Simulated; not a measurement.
# Deformation potentials of WSe2 (P6_3/mmc) by GW, part 3 of 4

Does the cheap functional get the change of gap under strain right for WSe2 (P6_3/mmc)?

A semilocal functional, HSE06 and G0W0, plane waves, PAW. Known limits of the many-body steps: not at the basis limit; no spin-orbit coupling; coarse k mesh.

So far. Step 9 (Hydrostatic -4.0 %: HSE06): The gap stands +0.42 eV against PBE. Step 11 (Hydrostatic -0.5 %: PBE): The gap is indirect, with the least direct gap 0.66 eV higher.

The database entry behind the starting cell differs from later determinations by our own check (a about 0.2 % long), so it need not match the best structure at ambient conditions.

### Step 12. Hydrostatic -0.5 %: G0W0

This step: G0W0 on PBE, plane waves, PAW; PAW set soft_1.

Input file input.yaml:

```yaml
crystal:
  lattice:
    - [3.27355, 0.0, 0.0]
    - [-1.636775, 2.8349774606, 0.0]
    - [0.0, 0.0, 12.90515]
  atoms:
    - { symbol: W, position: [0.3333333333, 0.6666666667, 0.25] }
    - { symbol: W, position: [0.6666666667, 0.3333333333, 0.75] }
    - { symbol: Se, position: [0.3333333333, 0.6666666667, 0.6192521705] }
    - { symbol: Se, position: [0.6666666667, 0.3333333333, 0.1192521705] }
    - { symbol: Se, position: [0.3333333333, 0.6666666667, 0.8807478295] }
    - { symbol: Se, position: [0.6666666667, 0.3333333333, 0.3807478295] }
kpoints:
  mp_grid: { grid: [6, 6, 2] }
hamiltonian:
  xc: pbe
  pseudopotentials: { kind: paw, paw: { folder: soft_1 } }
scf:
  occupations: { method: fixed }
gw:
  n_empty_bands: 457
  ecut_chi: 140
  qp_bands: [v2, c2]
  qp_kpoints: band_edges
  screening: { model: contour_deformation }
```

The run is started by

```bash
$ dft run input.yaml --threads 3 --pin off --max-ram 92160MiB --backend cuda --events-out ev --progress --plain --runs-dir out --devices 1 --max-vram 13GiB
```

Numbers of over 12 decimals in the logs are rounded to 6 here.

The program printed:

```text
GPUs: using 1 of 1 available (devices: 1).
[...]
GPU FFT provider: cuFFT
GPU libraries: cuBLAS 13.8.2, cuFFT 12.4.0, cuSOLVER 12.3.4
Crystal: 6 atoms, lattice volume = 119.765 Å³
Basis set: ecut = 420 eV, 2371 PW (Γ)
Bands: 56, of which v1, the nominal top of the filled ones, is band 46 counted from 1 (45 counted from 0)
Symmetry: 24 space group operations
[...]
k-points: 14 of 72
[...]
1    48     15.5124   -13.8797    -4.1516   -18.1826  0.7548    15.6642    15.6637  root
[...]
13    45     12.5035   -18.3234     0.4158   -17.6484  0.7537    12.2435    12.2443  root
    13    46     12.5035   -18.3234     0.4158   -17.6484  0.7537    12.2435    12.2443  root
    13    47     14.2605   -15.5877    -3.9894   -19.7521  0.7464    14.4359    14.4354  root
    13    48     14.2605   -15.5877    -3.9894   -19.7521  0.7464    14.4359    14.4354  root
[key lines of the parts left out:]
SCF converged after 9 iterations
Free energy (F): -42651.404598 eV
Fermi energy:    12.809290 eV
```

The job ended after 55 s (1 × NVIDIA H100 80GB HBM3 (shared by 6 runs) with 3 threads of AMD EPYC 7R13 (Zen 3), shared host; peak memory 1.9 GiB; 92 s of CPU time).

Numbers from this step:

| Quantity | Value |
| --- | --- |
| bands summed | 503 |
| RPA ε∞ on this mesh (eigenvalues) | 7.602, 15.28, 15.28 |
| plane waves in the screening matrix | 463 |
| G0W0 gap on the mesh | 1.235 eV |
| k of the valence top | 0, 0, 0 |
| k of the conduction bottom | 0.1667, 0.1667, 0 |
| starting gap on the mesh | 0.9422 eV |
| least direct G0W0 gap on the computed points | 2.015 eV |

The gap on the mesh goes from 0.94 eV to 1.23 eV, a correction of +0.29 eV. Between the two edge states, bare exchange in place of the xc potential would open the gap by 4.33 eV, and correlation takes back 4.03 eV.

### Step 13. Hydrostatic -0.5 %: HSE06

This step: DFT, HSE06, plane waves, PAW; PAW set soft_1.

Edit input.yaml of step 12 so:

```diff
@@ -14,4 +14,14 @@
   mp_grid: { grid: [6, 6, 2] }
+  band_path:
+    path:
+      - [0.0, 0.0, 0.0]
+      - [0.5, 0.0, 0.0]
+      - [0.33333333, 0.33333333, 0.0]
+      - [0.0, 0.0, 0.5]
+      - [0.5, 0.0, 0.5]
+      - [0.33333333, 0.33333333, 0.5]
+      - [0.1666666667, 0.1666666667, 0.0]
+    npoints: 1
 hamiltonian:
-  xc: pbe
+  xc: hse06
   pseudopotentials: { kind: paw, paw: { folder: soft_1 } }
@@ -19,7 +29,8 @@
   occupations: { method: fixed }
-gw:
-  n_empty_bands: 457
-  ecut_chi: 140
-  qp_bands: [v2, c2]
-  qp_kpoints: band_edges
-  screening: { model: contour_deformation }
+  n_extra_bands: 6
+output:
+  eigenvalues: true
+  write_density: true
+  write_potential: true
+  elf: true
+  volumetric_format: npy
```

The program printed:

```text
[...]
GPUs: using 1 of 1 available (devices: 1).
[...]
GPU FFT provider: cuFFT
GPU libraries: cuBLAS 13.8.2, cuFFT 12.4.0, cuSOLVER 12.3.4
Crystal: 6 atoms, lattice volume = 119.765 Å³
Basis set: ecut = 420 eV, 2371 PW (Γ)
Bands: 52, of which v1, the nominal top of the filled ones, is band 46 counted from 1 (45 counted from 0)
Symmetry: 24 space group operations
[...]
k-points: 14 of 72
[...]
Fermi energy:    12.489392 eV
[...]
--- Band table (eV; the first three rows and the last of 14) ---
  k-point 0: bands = [... 42 lower, 10.9184, 11.1847, 11.2269, 12.4894, 15.8261, 15.8261, 15.8557, 15.8557, ... 2 higher]
  k-point 1: bands = [... 42 lower, 10.8822, 10.8822, 12.2224, 12.2224, 15.8215, 15.8215, 15.8215, 15.8215, ... 2 higher]
  k-point 2: bands = [... 42 lower, 10.4165, 11.2193, 11.2311, 11.7369, 14.7010, 15.3302, 15.3664, 15.4036, ... 2 higher]
  k-point 13: bands = [... 42 lower, 9.3287, 9.3287, 12.1599, 12.1599, 14.3990, 14.3990, 15.5010, 15.5010, ... 2 higher]
[key lines of the parts left out:]
Free energy (F): -42659.244924 eV
```

Elapsed: 33 s, on 1 × NVIDIA H100 80GB HBM3 (shared by 6 runs) with 3 threads; peak memory 1.5 GiB.

Numbers from this step:

- gap: 1.406 eV
- valence top at: Γ
- conduction bottom at: k = (0.167, 0.167, 0.000)
- least direct gap: 2.069 eV

The gap stands +0.47 eV against PBE.

### Step 14. Uniaxial along z -2.0 %: relaxing the ions

This step: DFT, PBE, plane waves, PAW; PAW set soft_1.

The cell differs from the one that the last finished run ended in (a 3.274 → 3.290 Å, b 3.274 → 3.290 Å, c 12.905 → 12.711 Å).

Input file input.yaml:

```yaml
crystal:
  lattice:
    - [3.29, 0.0, 0.0]
    - [-1.645, 2.8492235785, 0.0]
    - [0.0, 0.0, 12.7106]
  atoms:
    - { symbol: W, position: [0.3333333333, 0.6666666667, 0.25] }
    - { symbol: W, position: [0.6666666667, 0.3333333333, 0.75] }
    - { symbol: Se, position: [0.3333333333, 0.6666666667, 0.6202896908] }
    - { symbol: Se, position: [0.6666666667, 0.3333333333, 0.1202896908] }
    - { symbol: Se, position: [0.3333333333, 0.6666666667, 0.8797103092] }
    - { symbol: Se, position: [0.6666666667, 0.3333333333, 0.3797103092] }
kpoints:
  mp_grid: { grid: [9, 9, 2] }
hamiltonian:
  xc: pbe
  pseudopotentials: { kind: paw, paw: { folder: soft_1 } }
scf:
  occupations: { method: fermi_dirac, width: 0.02 }
relax:
  f_tol: 0.01
```

The program printed:

```text
GPUs: using 1 of 1 available (devices: 1).
[...]
GPU FFT provider: cuFFT
GPU libraries: cuBLAS 13.8.2, cuFFT 12.4.0, cuSOLVER 12.3.4
Crystal: 6 atoms, lattice volume = 119.148 Å³
Basis set: ecut = 420 eV, 2347 PW (Γ), exchange–correlation on 48×48×180 points (8 copies of the dense FFT grid, shifted against one another)
Bands: 56, of which v1, the nominal top of the filled ones, is band 46 counted from 1 (45 counted from 0)
[...]
--- Relaxed structure (4 steps of the walk, 3 accepted, 0 SCFs on fresh bases) ---
  F+E_penalty+E_count = -42651.39003442 eV   max|allowed force component| = 5.554e-5 eV/Å
  atoms:
    - { symbol: W, position: [0.333333, 0.666667, 0.250000] }
    - { symbol: W, position: [0.666667, 0.333333, 0.75] }
    - { symbol: Se, position: [0.333333, 0.666667, 0.617918] }
    - { symbol: Se, position: [0.666667, 0.333333, 0.117918] }
    - { symbol: Se, position: [0.333333, 0.666667, 0.882082] }
    - { symbol: Se, position: [0.666667, 0.333333, 0.382082] }
[key lines of the parts left out:]
SCF converged after 4 iterations
Free energy (F): -42651.390034 eV
Fermi energy:    13.456247 eV
```

The job ended after 12 s (1 × NVIDIA H100 80GB HBM3 (shared by 6 runs) with 3 threads; peak memory 0.98 GiB).

Relaxation path:

| step | energy less that of the first step (eV) | largest force component (eV/Å) |
| --- | --- | --- |
| 1 | 0.0000 | 0.5728 |
| 2 | 0.0225 | 0.6986 |
| 3 | -0.0341 | 0.0201 |
| 4 | -0.0341 | 0.0001 |

Relaxation step 2 was tried and not accepted.

The run keeps the 24 symmetry operations that it works with, so distortions that break them were not tested.

The atoms that moved most (Å):

| atom | dx | dy | dz | length |
| --- | --- | --- | --- | --- |
| Se3 | 0.000 | 0.000 | -0.030 | 0.030 |
| Se6 | 0.000 | 0.000 | 0.030 | 0.030 |
| Se4 | 0.000 | 0.000 | -0.030 | 0.030 |
| Se5 | 0.000 | 0.000 | 0.030 | 0.030 |

The relaxed structure:

```xyz
6
Lattice="3.2900 0.0000 0.0000 -1.6450 2.8492 0.0000 0.0000 0.0000 12.7106" Properties=species:S:1:pos:R:3 pbc="T T T"
W     0.0000    1.8995    3.1776
W     1.6450    0.9497    9.5329
Se    0.0000    1.8995    7.8541
Se    1.6450    0.9497    1.4988
Se    0.0000    1.8995   11.2118
Se    1.6450    0.9497    4.8565
```

### Step 15. Uniaxial along z -2.0 %: PBE

Input file input.yaml:

```yaml
crystal:
  lattice:
    - [3.29, 0.0, 0.0]
    - [-1.645, 2.8492235785, 0.0]
    - [0.0, 0.0, 12.7106]
  atoms:
    - { symbol: W, position: [0.3333333333, 0.6666666667, 0.25] }
    - { symbol: W, position: [0.6666666667, 0.3333333333, 0.75] }
    - { symbol: Se, position: [0.3333333333, 0.6666666667, 0.6179177827] }
    - { symbol: Se, position: [0.6666666667, 0.3333333333, 0.1179177827] }
    - { symbol: Se, position: [0.3333333333, 0.6666666667, 0.8820822173] }
    - { symbol: Se, position: [0.6666666667, 0.3333333333, 0.3820822173] }
kpoints:
  mp_grid: { grid: [12, 12, 2] }
  band_path:
    path:
      - [0.0, 0.0, 0.0]
      - [0.5, 0.0, 0.0]
      - [0.33333333, 0.33333333, 0.0]
      - [0.0, 0.0, 0.5]
      - [0.5, 0.0, 0.5]
      - [0.33333333, 0.33333333, 0.5]
      - [0.1666666667, 0.1666666667, 0.0]
    npoints: 1
hamiltonian:
  xc: pbe
  pseudopotentials: { kind: paw, paw: { folder: soft_1 } }
scf:
  occupations: { method: fermi_dirac, width: 0.02 }
  n_extra_bands: 6
output:
  eigenvalues: true
  forces: true
  stress: true
```

The program printed:

```text
[...]
GPUs: using 1 of 1 available (devices: 1).
[...]
GPU FFT provider: cuFFT
GPU libraries: cuBLAS 13.8.2, cuFFT 12.4.0, cuSOLVER 12.3.4
Crystal: 6 atoms, lattice volume = 119.148 Å³
Basis set: ecut = 420 eV, 2347 PW (Γ), exchange–correlation on 48×48×180 points (8 copies of the dense FFT grid, shifted against one another)
[...]
k-point 0: bands = [... 42 lower, 11.4635, 11.8068, 12.0824, 12.9969, 15.5518, 15.5518, 15.6026, 15.6026, ... 2 higher]
  k-point 1: bands = [... 42 lower, 11.4251, 11.4251, 12.8045, 12.8045, 15.5506, 15.5506, 15.5506, 15.5506, ... 2 higher]
  k-point 2: bands = [... 42 lower, 11.3957, 11.8346, 12.1974, 12.8001, 15.3463, 15.3758, 15.4229, 15.4502, ... 2 higher]
  k-point 37: bands = [... 42 lower, 10.1801, 10.1801, 12.5868, 12.5868, 14.2798, 14.2798, 15.3264, 15.3264, ... 2 higher]
[key lines of the parts left out:]
SCF converged after 9 iterations
Free energy (F): -42651.390304 eV
Fermi energy:    13.412791 eV
P = ⅓ Tr σ = 3.6286 GPa (36.286 kbar)
```

Run time: 9.8 s. Hardware: 1 × NVIDIA H100 80GB HBM3 (shared by 6 runs) with 3 threads; peak memory 0.94 GiB.

Numbers from this step:

- pressure: 3.629 GPa
- gap: 0.8677 eV
- valence top at: Γ
- conduction bottom at: k = (0.167, 0.167, 0.000)
- least direct gap: 1.517 eV

The gap is indirect, with the least direct gap 0.65 eV higher.

### Step 16. Uniaxial along z -2.0 %: G0W0

This step: G0W0 on PBE, plane waves, PAW; PAW set soft_1.

input.yaml, the sections that differ from step 15:

```yaml
kpoints:
  mp_grid: { grid: [6, 6, 2] }
scf:
  occupations: { method: fixed }
gw:
  n_empty_bands: 457
  ecut_chi: 140
  qp_bands: [v2, c2]
  qp_kpoints: band_edges
  screening: { model: contour_deformation }
# crystal, hamiltonian: as in step 15
# output: removed
```

The program printed:

```text
GPUs: using 1 of 1 available (devices: 1).
[...]
GPU FFT provider: cuFFT
GPU libraries: cuBLAS 13.8.2, cuFFT 12.4.0, cuSOLVER 12.3.4
Crystal: 6 atoms, lattice volume = 119.148 Å³
Basis set: ecut = 420 eV, 2347 PW (Γ)
Bands: 56, of which v1, the nominal top of the filled ones, is band 46 counted from 1 (45 counted from 0)
Symmetry: 24 space group operations
[...]
k-points: 14 of 72
[...]
1    48     15.5508   -13.8699    -4.1431   -18.1568  0.7547    15.6951    15.6947  root
[...]
13    45     12.5886   -18.3146     0.3936   -17.6684  0.7530    12.3353    12.3361  root
    13    46     12.5886   -18.3146     0.3936   -17.6684  0.7530    12.3353    12.3361  root
    13    47     14.2801   -15.5677    -3.9551   -19.6889  0.7459    14.4466    14.4462  root
    13    48     14.2801   -15.5677    -3.9551   -19.6889  0.7459    14.4466    14.4462  root
[key lines of the parts left out:]
SCF converged after 9 iterations
Free energy (F): -42651.387873 eV
Fermi energy:    12.996362 eV
```

Elapsed: 60 s, on 1 × NVIDIA H100 80GB HBM3 (shared by 6 runs) with 3 threads; peak memory 1.9 GiB; 93 s of CPU time.

Numbers from this step:

```
bands summed                                 : 503
RPA ε∞ on this mesh (eigenvalues)            : 8.042, 15.64, 15.64
plane waves in the screening matrix          : 463
G0W0 gap on the mesh                         : 1.150 eV
k of the valence top                         : 0, 0, 0
k of the conduction bottom                   : 0.1667, 0.1667, 0
starting gap on the mesh                     : 0.8691 eV
least direct G0W0 gap on the computed points : 1.917 eV
```

The gap on the mesh goes from 0.87 eV to 1.15 eV, a correction of +0.28 eV. Between the two edge states, bare exchange in place of the xc potential would open the gap by 4.28 eV, and correlation takes back 3.99 eV.

### Step 17. Uniaxial along z -2.0 %: HSE06

This step: DFT, HSE06, plane waves, PAW; PAW set soft_1.

Edit input.yaml of step 16 so:

```diff
@@ -14,4 +14,14 @@
   mp_grid: { grid: [6, 6, 2] }
+  band_path:
+    path:
+      - [0.0, 0.0, 0.0]
+      - [0.5, 0.0, 0.0]
+      - [0.33333333, 0.33333333, 0.0]
+      - [0.0, 0.0, 0.5]
+      - [0.5, 0.0, 0.5]
+      - [0.33333333, 0.33333333, 0.5]
+      - [0.1666666667, 0.1666666667, 0.0]
+    npoints: 1
 hamiltonian:
-  xc: pbe
+  xc: hse06
   pseudopotentials: { kind: paw, paw: { folder: soft_1 } }
@@ -19,7 +29,4 @@
   occupations: { method: fixed }
-gw:
-  n_empty_bands: 457
-  ecut_chi: 140
-  qp_bands: [v2, c2]
-  qp_kpoints: band_edges
-  screening: { model: contour_deformation }
+  n_extra_bands: 6
+output:
+  eigenvalues: true
```

The program printed:

```text
[...]
GPUs: using 1 of 1 available (devices: 1).
[...]
GPU FFT provider: cuFFT
GPU libraries: cuBLAS 13.8.2, cuFFT 12.4.0, cuSOLVER 12.3.4
Crystal: 6 atoms, lattice volume = 119.148 Å³
Basis set: ecut = 420 eV, 2347 PW (Γ)
Bands: 52, of which v1, the nominal top of the filled ones, is band 46 counted from 1 (45 counted from 0)
Symmetry: 24 space group operations
[...]
k-points: 14 of 72
[...]
Fermi energy:    12.689420 eV
[...]
--- Band table (eV; the first three rows and the last of 14) ---
  k-point 0: bands = [... 42 lower, 10.9568, 11.3576, 11.5467, 12.6894, 15.8640, 15.8640, 15.8882, 15.8882, ... 2 higher]
  k-point 1: bands = [... 42 lower, 10.9125, 10.9125, 12.4470, 12.4470, 15.8558, 15.8558, 15.8558, 15.8558, ... 2 higher]
  k-point 2: bands = [... 42 lower, 10.5080, 11.3756, 11.4197, 11.8618, 14.8259, 15.3676, 15.4305, 15.5503, ... 2 higher]
  k-point 13: bands = [... 42 lower, 9.4641, 9.4641, 12.2498, 12.2498, 14.4092, 14.4092, 15.6275, 15.6275, ... 2 higher]
[key lines of the parts left out:]
Free energy (F): -42659.216749 eV
```

Wall time 42 s (1 × NVIDIA H100 80GB HBM3 (shared by 6 runs) with 3 threads); peak memory 1.5 GiB.

This step gave:

```
gap                  : 1.321 eV
valence top at       : Γ
conduction bottom at : k = (0.167, 0.167, 0.000)
least direct gap     : 1.972 eV
```

The gap stands +0.45 eV against PBE.

### Step 18. Biaxial in xy -1.0 %: relaxing the ions

This step: DFT, PBE, plane waves, PAW; PAW set soft_1.

The cell differs from the one that the last finished run ended in (a 3.290 → 3.257 Å, b 3.290 → 3.257 Å, c 12.711 → 12.970 Å).

Input file input.yaml:

```yaml
crystal:
  lattice:
    - [3.2571, 0.0, 0.0]
    - [-1.62855, 2.8207313427, 0.0]
    - [0.0, 0.0, 12.97]
  atoms:
    - { symbol: W, position: [0.3333333333, 0.6666666667, 0.25] }
    - { symbol: W, position: [0.6666666667, 0.3333333333, 0.75] }
    - { symbol: Se, position: [0.3333333333, 0.6666666667, 0.6202896908] }
    - { symbol: Se, position: [0.6666666667, 0.3333333333, 0.1202896908] }
    - { symbol: Se, position: [0.3333333333, 0.6666666667, 0.8797103092] }
    - { symbol: Se, position: [0.6666666667, 0.3333333333, 0.3797103092] }
kpoints:
  mp_grid: { grid: [9, 9, 2] }
hamiltonian:
  xc: pbe
  pseudopotentials: { kind: paw, paw: { folder: soft_1 } }
scf:
  occupations: { method: fermi_dirac, width: 0.02 }
relax:
  f_tol: 0.01
output:
  write_density: true
  write_potential: true
  elf: true
  volumetric_format: npy
```

The program printed:

```text
GPUs: using 1 of 1 available (devices: 1).
[...]
GPU FFT provider: cuFFT
GPU libraries: cuBLAS 13.8.2, cuFFT 12.4.0, cuSOLVER 12.3.4
Crystal: 6 atoms, lattice volume = 119.161 Å³
Basis set: ecut = 420 eV, 2371 PW (Γ), exchange–correlation on 48×48×180 points (8 copies of the dense FFT grid, shifted against one another)
Bands: 56, of which v1, the nominal top of the filled ones, is band 46 counted from 1 (45 counted from 0)
[...]
--- Relaxed structure (3 steps of the walk, 2 accepted, 0 SCFs on fresh bases) ---
  F+E_penalty+E_count = -42651.38396370 eV   max|allowed force component| = 3.303e-3 eV/Å
  atoms:
    - { symbol: W, position: [0.333333, 0.666667, 0.250000] }
    - { symbol: W, position: [0.666667, 0.333333, 0.750000] }
    - { symbol: Se, position: [0.333333, 0.666667, 0.619378] }
    - { symbol: Se, position: [0.666667, 0.333333, 0.119378] }
    - { symbol: Se, position: [0.333333, 0.666667, 0.880622] }
    - { symbol: Se, position: [0.666667, 0.333333, 0.380622] }
[key lines of the parts left out:]
SCF converged after 7 iterations
Free energy (F): -42651.383964 eV
Fermi energy:    13.353818 eV
```

The job ended after 11 s (1 × NVIDIA H100 80GB HBM3 (shared by 6 runs) with 3 threads; peak memory 1 GiB; 5.7 s of CPU time).

Relaxation path:

| step | energy less that of the first step (eV) | largest force component (eV/Å) |
| --- | --- | --- |
| 1 | 0.0000 | 0.2203 |
| 2 | 0.0032 | 0.2729 |
| 3 | -0.0053 | 0.0033 |

Relaxation step 2 was tried and not accepted.

Forces are held to the 24 operations that the run works with; a distortion that breaks them can't arise in this run.

The atoms that moved most (Å):

| atom | dx | dy | dz | length |
| --- | --- | --- | --- | --- |
| Se5 | 0.000 | 0.000 | 0.012 | 0.012 |
| Se6 | 0.000 | 0.000 | 0.012 | 0.012 |
| Se3 | 0.000 | 0.000 | -0.012 | 0.012 |
| Se4 | 0.000 | 0.000 | -0.012 | 0.012 |

(Continued in part 4 of 4.)

[Paths, hosts, dates, memory and timing lines, banners, echoed tables and standing remarks are left out of the program output.]

[Logs are printed without paths, hosts, clocks, repeated set-up lines and the standing remarks that a program may print on its own settings, such as how far it seeks lower states.]

[Runs of the session that timed out or met a known fault of the program may be left out.]

[Cells called generated may have been cut or substituted from an entry of the Crystallography Open Database or the Materials Project.]

[Hosts, paths, dates, database ids (printed as entryN), source tags and the programs' standing remarks are cut or masked in the printed files.]
